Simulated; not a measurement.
# LiTaF6 (R-3):V_F, thermodynamic levels from a 64-atom cell

Aim: at which Fermi levels does V_F in LiTaF6 (R-3) change its charge? The model is a cell of 64 host atoms with 1 F taken out.

Calculated with an electronic-structure code; place-levels on LDA runs: charge-transition levels and formation energies with image-charge correction and potential alignment at the atomic sites.

Report form: the programs' logs are mostly left out.

## 1. Starting point

The cell holds 63 atoms: 8 Li, 8 Ta and 47 F. Its edges and angles: a = 10.633 Å, b = 10.633 Å, c = 10.633 Å, α = 56.4°, β = 56.4°, γ = 56.4°. It derives from LiTaF6 (space group R-3). Nearest the centre at fractional (0.376, 0.565, 0.681): Ta57 at 1.89 Å, Li25 at 1.95 Å, F55 at 2.68 Å, F45 at 2.68 Å, F19 at 2.68 Å, F13 at 2.68 Å, F31 at 2.74 Å, F30 at 2.74 Å.

Structure file:

```xyz
63
Lattice="5.0267 2.9022 8.9092 -5.0267 2.9022 8.9092 0.0000 -5.8043 8.9092" Properties=species:S:1:pos:R:3 pbc="T T T"
Li    0.0000    0.0000    6.6819
Ta    0.0000    0.0000    0.0000
F     0.9809   -1.2412    7.8146
F    -1.5653   -0.2289    7.8146
F     0.5844    1.4701    7.8146
F    -0.9809    1.2412    5.5492
F     1.5653    0.2289    5.5492
F    -0.5844   -1.4701    5.5492
Li    0.0000   -2.9022   11.1365
Ta    0.0000   -2.9022    4.4546
F     0.9809   -4.1433   12.2692
F    -1.5653   -3.1311   12.2692
F     0.5844   -1.4321   12.2692
F    -0.9809   -1.6610   10.0038
F     1.5653   -2.6733   10.0038
F    -0.5844   -4.3722   10.0038
Li   -2.5134    1.4511   11.1365
Ta   -2.5134    1.4511    4.4546
F    -1.5325    0.2099   12.2692
F    -4.0787    1.2222   12.2692
F    -1.9289    2.9211   12.2692
F    -3.4942    2.6923   10.0038
F    -0.9480    1.6800   10.0038
F    -3.0978   -0.0190   10.0038
Li   -2.5134   -1.4511   15.5911
Ta   -2.5134   -1.4511    8.9092
F    -1.5325   -2.6923   16.7239
F    -4.0787   -1.6800   16.7239
F    -1.9289    0.0190   16.7239
F    -3.4942   -0.2099   14.4584
F    -3.0978   -2.9211   14.4584
Li    2.5134    1.4511   11.1365
Ta    2.5134    1.4511    4.4546
F     3.4942    0.2099   12.2692
F     0.9480    1.2222   12.2692
F     3.0978    2.9211   12.2692
F     1.5325    2.6923   10.0038
F     4.0787    1.6800   10.0038
F     1.9289   -0.0190   10.0038
Li    2.5134   -1.4511   15.5911
Ta    2.5134   -1.4511    8.9092
F     3.4942   -2.6923   16.7239
F     0.9480   -1.6800   16.7239
F     3.0978    0.0190   16.7239
F     1.5325   -0.2099   14.4584
F     4.0787   -1.2222   14.4584
F     1.9289   -2.9211   14.4584
Li    0.0000    2.9022   15.5911
Ta    0.0000    2.9022    8.9092
F     0.9809    1.6610   16.7239
F    -1.5653    2.6733   16.7239
F     0.5844    4.3722   16.7239
F    -0.9809    4.1433   14.4584
F     1.5653    3.1311   14.4584
F    -0.5844    1.4321   14.4584
Li    0.0000    0.0000   20.0457
Ta    0.0000    0.0000   13.3638
F     0.9809   -1.2412   21.1785
F    -1.5653   -0.2289   21.1785
F     0.5844    1.4701   21.1785
F    -0.9809    1.2412   18.9130
F     1.5653    0.2289   18.9130
F    -0.5844   -1.4701   18.9130
```

The host's dielectric constants go in as inputs: 2.33 for the electrons alone, (6.24, 6.24, 6.42) with the ions, computed on the host (DFPT, LDA).

The cell's shortest repeat is 10.1 Å.

## 2. What was run first

Levels follow from differences of total energies between charge states, each relaxed by itself.

The atoms start from small random displacements. Forces are taken at the zone centre alone. The cell holds 1 electron more than the neutral one, with a uniform background that keeps it neutral on the whole.

One of the inputs; charge, spin and start change from state to state.

qm1.relax_smeared/input.yaml

```yaml
crystal:
  lattice:
    - [2.5133515, 1.45108418, 4.45460925]
    - [-2.5133515, 1.45108418, 4.45460925]
    - [0.0, -2.90216831, 4.45460926]
  atoms:
    - { symbol: Li, position: [0.5, 0.5, 0.5] }
    - { symbol: Ta, position: [0.0, 0.0, 0.0] }
    - { symbol: F, position: [0.63733918, 0.24706807, 0.86987392] }
    - { symbol: F, position: [0.24706807, 0.86987392, 0.63733918] }
    - { symbol: F, position: [0.86987392, 0.63733918, 0.24706807] }
    - { symbol: F, position: [0.36266082, 0.75293193, 0.13012608] }
    - { symbol: F, position: [0.75293193, 0.13012608, 0.36266082] }
    - { symbol: F, position: [0.13012608, 0.36266082, 0.75293193] }
  supercell: [2, 2, 2]
  defects: [{ vacancy: 30 }]
total_charge: -1
basis:
  ecutwfc: 420
  xc_grid: 2
hamiltonian:
  xc: lda
kpoints:
  mp_grid: { grid: [1, 1, 1] }
scf:
  occupations: { method: fermi_dirac, width: 0.01 }
  max_iter: 60
output:
  forces: true
  charged_corrections: { epsilon: 2.33, static_epsilon: [6.24, 6.24, 6.42] }
relax:
  f_tol: 0.02
  max_steps: 80
  random_displacement: { seed: 5079 }
checkpoint:
  write: "../qm1.relax_smeared.run"
  compress: false
  write_wavefunctions: true
  write_every: 100000
```

Command:

```
> dft run input.yaml --threads 4 --pin off --max-ram 6594MiB --backend cpu --events-out ev --progress --plain --runs-dir out
```

Defect states can disperse in a cell of this size, so the energy is taken again at a 2×2×2 shifted mesh, on the relaxed structure.

The run of this state that the levels use, under LDA:

qm1.point/input.yaml

```yaml
crystal:
  checkpoint: "../qm1.relax_smeared.run"
  host: checkpoint
total_charge: -1
basis:
  ecutwfc: 420
  xc_grid: 2
hamiltonian:
  xc: lda
kpoints:
  mp_grid: { grid: [2, 2, 2], shift: [0.5, 0.5, 0.5] }
scf:
  occupations: { method: fermi_dirac, width: 0.01 }
  max_iter: 60
output:
  forces: true
  eigenvalues: true
  charged_corrections:
    epsilon: 2.33
    static_epsilon: [6.24, 6.24, 6.42]
    defect_position: [0.377305, 0.569513, 0.675165]
  eigenstates: { localisation: true }
  populations: true
  band_densities: [{ bands: [v1, v1] }, { bands: [c1, c1] }]
  write_density: true
  write_potential: true
  volumetric_format: npy
  elf: true
checkpoint:
  write: "../qm1.point.run"
  compress: false
  write_wavefunctions: false
  write_every: 100000
```

Relaxations under LDA at the zone centre alone; times on 4 threads of Arm Neoverse V2, shared host:

```
charge  moment (μB)  occupations        outcome  steps  largest displacement against the far atoms (Å)  time
    −1            0        fixed  not converged      -                                               -  16 s
    −1            0  fermi-dirac      converged     14                                            0.69  74 s
     0            1        fixed      converged     13                                            0.51  97 s
    +1            0        fixed      converged      9                                            0.44  34 s
```

Single points under LDA at a 2×2×2 shifted mesh; times on 4 threads of Arm Neoverse V2, shared host:

```csv
charge,moment (μB),occupations,outcome,time
−1,0,fermi-dirac,converged,89 s
0,1,fermi-dirac,converged,3.2 min
+1,0,fermi-dirac,converged,67 s
```

Distances (Å) from the ideal centre to the nearest atoms after relaxation with LDA:

```csv
charge,moment (μB),1.,2.,3.,4.,5.,6.
−1,0,Li 2.01,Ta 2.12,F 2.53,F 2.56,F 2.57,F 2.65
0,1,Li 2.11,Ta 2.18,F 2.56,F 2.57,F 2.60,F 2.66
+1,0,Li 2.17,Ta 2.32,F 2.46,F 2.48,F 2.56,F 2.58
```

## 3. Levels against the band edges, LDA

A charged cell interacts with its images and the background, and its potential has another zero than the host's. place-levels removes the first by a point-charge model, screened by the static dielectric constant since the ions have relaxed around the charge, and the second by comparing potentials at atoms far from the defect.

The host is a run of the defect-free crystal in the same cutoffs, grids and k-points, so that basis and sampling errors cancel in part in the differences. The host is run in a cell of 8 atoms on a matching mesh. Its band edges are searched through the zone by a band path, so the gap is smaller than, or equal to, that on the mesh. Chemical potentials are energies per atom of F (F2 molecule), run with the same functional and cutoff.

levels.point.yaml

```yaml
host:
  run: host.point.run
states: [qm1.point.run, q0_M1.point.run, qp1.point.run]
geometry_from:
  qm1.point.run: qm1.relax_smeared.run
  q0_M1.point.run: q0_M1.relax.run
  qp1.point.run: qp1.relax.run
  host.point.run: host.relax.run
chemical_potentials:
  F:
    energy: -790.693682
    dataset: <sha256 of the dataset>
```

Command:

```
> dft place-levels levels.point.yaml -- --threads 4 --pin off --max-ram 6594MiB
```

Elapsed: 0.18 s, on 4 threads of Arm Neoverse V2, shared host.

Under LDA the gap is 6.56 eV, (+1/0) 5.75, (0/−1) 6.73 (outside the gap) (with band filling) eV.

Levels between the charges placed, in eV above the valence top:

```
     gap (eV)  (+1/0)  (0/−1)
LDA      6.56    5.75    6.73
```

Corrections by state:

```
charge  moment (μB)  image terms and alignment (eV)  band filling (eV)                               ε used  over the lowest of its charge, as the program ranks them, band filling apart (eV)
    +1          0.0                           0.242                  -  principal values (6.24, 6.24, 6.42)                                                                              0.000
     0          1.0                           0.000                  -                                    -                                                                              0.000
    −1          0.0                           0.362             -0.178  principal values (6.24, 6.24, 6.42)                                                                              0.000
```

From the program's caveats on the states, each cut to its opening words:

- charge +1, −1: how wide its charge is, is not read beside other atoms or cores, and a band state would take no correction
- charge +1: its displacements don't fall off away from the defect: farther atoms stand 0.069 Å off the host's places
- charge 0 (1 μB): its displacements don't fall off away from the defect: farther atoms stand 0.055 Å off the host's places
- charge 0 (1 μB): it set out from the moments of a save, which an earlier run chose
- charge −1: a band-filling correction moves a carrier to the host's band edge, which changes its energy by -0.178 eV
- charge −1: its displacements don't fall off away from the defect: farther atoms stand 0.063 Å off the host's places

Chemical potentials of the elements' reference phases, run alike. Formation energy by charge state (elemental references; gap 6.56 eV):

```
charge  at valence top (eV)  at conduction bottom (eV)  correction included (eV)
    +1                 0.73                       7.29                      0.24
     0                 6.48                       6.48                      0.00
    −1                13.21                       6.65                      0.18
```

```json
{"Fermi level (eV)": "0.00", "lowest formation energy (eV)": "0.73"}
{"Fermi level (eV)": "0.60", "lowest formation energy (eV)": "1.33"}
{"Fermi level (eV)": "1.19", "lowest formation energy (eV)": "1.93"}
{"Fermi level (eV)": "1.79", "lowest formation energy (eV)": "2.52"}
{"Fermi level (eV)": "2.38", "lowest formation energy (eV)": "3.12"}
{"Fermi level (eV)": "2.98", "lowest formation energy (eV)": "3.71"}
{"Fermi level (eV)": "3.58", "lowest formation energy (eV)": "4.31"}
{"Fermi level (eV)": "4.18", "lowest formation energy (eV)": "4.91"}
{"Fermi level (eV)": "4.77", "lowest formation energy (eV)": "5.51"}
{"Fermi level (eV)": "5.37", "lowest formation energy (eV)": "6.10"}
{"Fermi level (eV)": "5.96", "lowest formation energy (eV)": "6.48"}
{"Fermi level (eV)": "6.56", "lowest formation energy (eV)": "6.48"}
```

## 4. place-levels, r2SCAN

r2SCAN on the same structure is run to see how far the result rests on the functional, though not on the errors that semilocal functionals share; the sampling changes too, to the zone centre alone, so differences hold both changes.

qm1.r2scan/input.yaml

```yaml
crystal:
  checkpoint: "../qm1.relax_smeared.run"
  host: checkpoint
total_charge: -1
basis:
  ecutwfc: 500
  xc_grid: 2
hamiltonian:
  xc: r2scan
kpoints:
  mp_grid: { grid: [1, 1, 1] }
scf:
  occupations: { method: fermi_dirac, width: 0.01 }
  max_iter: 60
output:
  forces: true
  eigenvalues: true
  charged_corrections:
    epsilon: 2.33
    static_epsilon: [6.24, 6.24, 6.42]
    defect_position: [0.377305, 0.569513, 0.675165]
checkpoint:
  write: "../qm1.r2scan.run"
  compress: false
  write_wavefunctions: false
  write_every: 100000
```

Run time: 20 s. Hardware: 4 threads; peak memory 1.4 GiB.

levels.r2scan.yaml

```yaml
host:
  run: host.r2scan.run
states: [qm1.r2scan.run, q0_M1.r2scan.run, qp1.r2scan.run]
geometry_from:
  qm1.r2scan.run: qm1.relax_smeared.run
  q0_M1.r2scan.run: q0_M1.relax.run
  qp1.r2scan.run: qp1.relax.run
  host.r2scan.run: host.relax.run
chemical_potentials:
  F:
    energy: -806.855705
    dataset: <sha256 of the dataset>
```

Command:

```
> dft place-levels levels.r2scan.yaml -- --threads 4 --pin off --max-ram 6594MiB
```

It took 0.16 s on 4 threads.

Under r2SCAN the gap is 7.23 eV, (+1/0) 5.98, (0/−1) 7.60 (outside the gap) (with band filling) eV; the stage before (LDA, at other k-points) gave a gap of 6.56 eV and levels within 0.87 eV of these.

## 5. place-levels, PBEsol

PBEsol on the same structure is run to see how far the result rests on the functional, though not on the errors that semilocal functionals share.

qm1.pbesol/input.yaml

```yaml
crystal:
  checkpoint: "../qm1.relax_smeared.run"
  host: checkpoint
total_charge: -1
basis:
  ecutwfc: 420
  xc_grid: 2
hamiltonian:
  xc: pbesol
kpoints:
  mp_grid: { grid: [1, 1, 1] }
scf:
  occupations: { method: fermi_dirac, width: 0.01 }
  max_iter: 60
output:
  forces: true
  eigenvalues: true
  charged_corrections:
    epsilon: 2.33
    static_epsilon: [6.24, 6.24, 6.42]
    defect_position: [0.377305, 0.569513, 0.675165]
  eigenstates: { localisation: true }
  populations: true
  band_densities: [{ bands: [v1, v1] }, { bands: [c1, c1] }]
  write_density: true
  write_potential: true
  volumetric_format: npy
  elf: true
checkpoint:
  read: "../qm1.relax_smeared.run"
  write: "../qm1.pbesol.run"
  compress: false
  write_wavefunctions: false
  write_every: 100000
```

The job ended after 9.7 s (4 threads; peak memory 1 GiB).

levels.pbesol.yaml

```yaml
host:
  run: host.pbesol.run
states: [qm1.pbesol.run, q0_M1.pbesol.run, qp1.pbesol.run]
geometry_from:
  qm1.pbesol.run: qm1.relax_smeared.run
  q0_M1.pbesol.run: q0_M1.relax.run
  qp1.pbesol.run: qp1.relax.run
  host.pbesol.run: host.relax.run
chemical_potentials:
  F:
    energy: -797.642924
    dataset: <sha256 of the dataset>
```

Command:

```
> dft place-levels levels.pbesol.yaml -- --threads 4 --pin off --max-ram 6594MiB
```

Wall time 0.16 s (4 threads).

Under PBEsol the gap is 6.62 eV, (+1/0) 5.67, (0/−1) 6.80 (outside the gap) (with band filling) eV; the stage before (r2SCAN) gave a gap of 7.23 eV and levels within 0.80 eV of these.

## 6. Another choice

The levels are placed again with one choice changed, to see how much they rest on it.

levels.try0.yaml is levels.point.yaml with these lines changed:

```diff
+epsilon: 3.1
+static_epsilon: 8.38
```

Command:

```
> dft place-levels levels.try0.yaml -- --threads 4 --pin off --max-ram 6594MiB
```

Elapsed: 0.17 s, on 4 threads of Arm Neoverse V2, shared host.

The change: single dielectric constants in place of the tensors, a third over their means.

Levels in eV above the valence top; the changed ones are not the defect's:

```csv
,gap (eV),(+1/0),(0/−1)
changed,6.56,5.81,6.73
as set up,6.56,5.75,6.73
```

The largest shift is 0.06 eV, band-filling terms included.

## 7. Cost and result

Levels between neighbouring charges, in eV above each run's own valence top:

```csv
,gap (eV),(+1/0),(0/−1),CPU time a state at this stage (restarts are quicker than cold starts)
"LDA, 2×2×2 shifted mesh",6.56,5.75,6.73,7.4 min
"r2SCAN on LDA structures, zone centre alone",7.23,5.98,7.60,1.8 min
"PBEsol on LDA structures, zone centre alone",6.62,5.67,6.80,48 s
```

## 8. Summary of results

```yaml
gap_of_the_host: 6.56 eV (LDA)
level_plus_1_over_0: 5.75 eV above the valence top
level_0_minus_1: 6.73 eV above the valence top, past the conduction bottom (6.91 eV above the valence top without the band-filling term)
lowest_of_the_charges_placed_just_above_the_valence_top_0p02_ev: +1
lowest_of_the_charges_placed_just_below_the_conduction_bottom_0p02_ev: 0
lowest_formation_energy_at_mid_gap_of_the_charges_run_elemental_references: 4.01 eV
```

In words: Of the charges placed (−1, 0 and +1), the lowest changes at 5.75 eV (+1/0) above the valence top, in a gap of 6.56 eV. Charges above +1 were not placed, so these runs say nothing of levels that involve them. States placed: +1 at 0 μB; 0 at 1 μB; −1 at 0 μB. Other spin states or structures, where not listed, weren't placed. The program finds carriers beyond a band edge of the host and adds a band-filling term at charge −1 (-0.18 eV); steps to such a charge show no bound level, and a defect level inside a band would be read the same way. Charge −1 ran without spin polarisation alone, with filled and empty levels under 1 eV apart; a triplet, if lower, would move its levels. Keep in mind: LDA makes the gap too small and tends to spread out bound carriers; where a gas molecule sets a chemical potential or the host's formation energy, its binding is uncorrected; spin–orbit coupling, which can matter with heavy atoms, is left out.

[Logs are printed without paths, hosts, clocks, repeated set-up lines and the standing remarks that a program may print on its own settings, such as how far it seeks lower states.]

[Hosts, paths, dates, database ids (printed as entryN), source tags and the programs' standing remarks are cut or masked in the printed files.]

[Where a table of states has a column of steps, it counts the stored structures, which are thinned; the runs took as many ionic steps or more.]

[A defect's name tells the site on which it was built; relaxed atoms can leave that site.]

[For some hosts the program warned that the k-mesh of the response run may be too coarse for force constants and the static dielectric constant; such warnings are not shown here.]
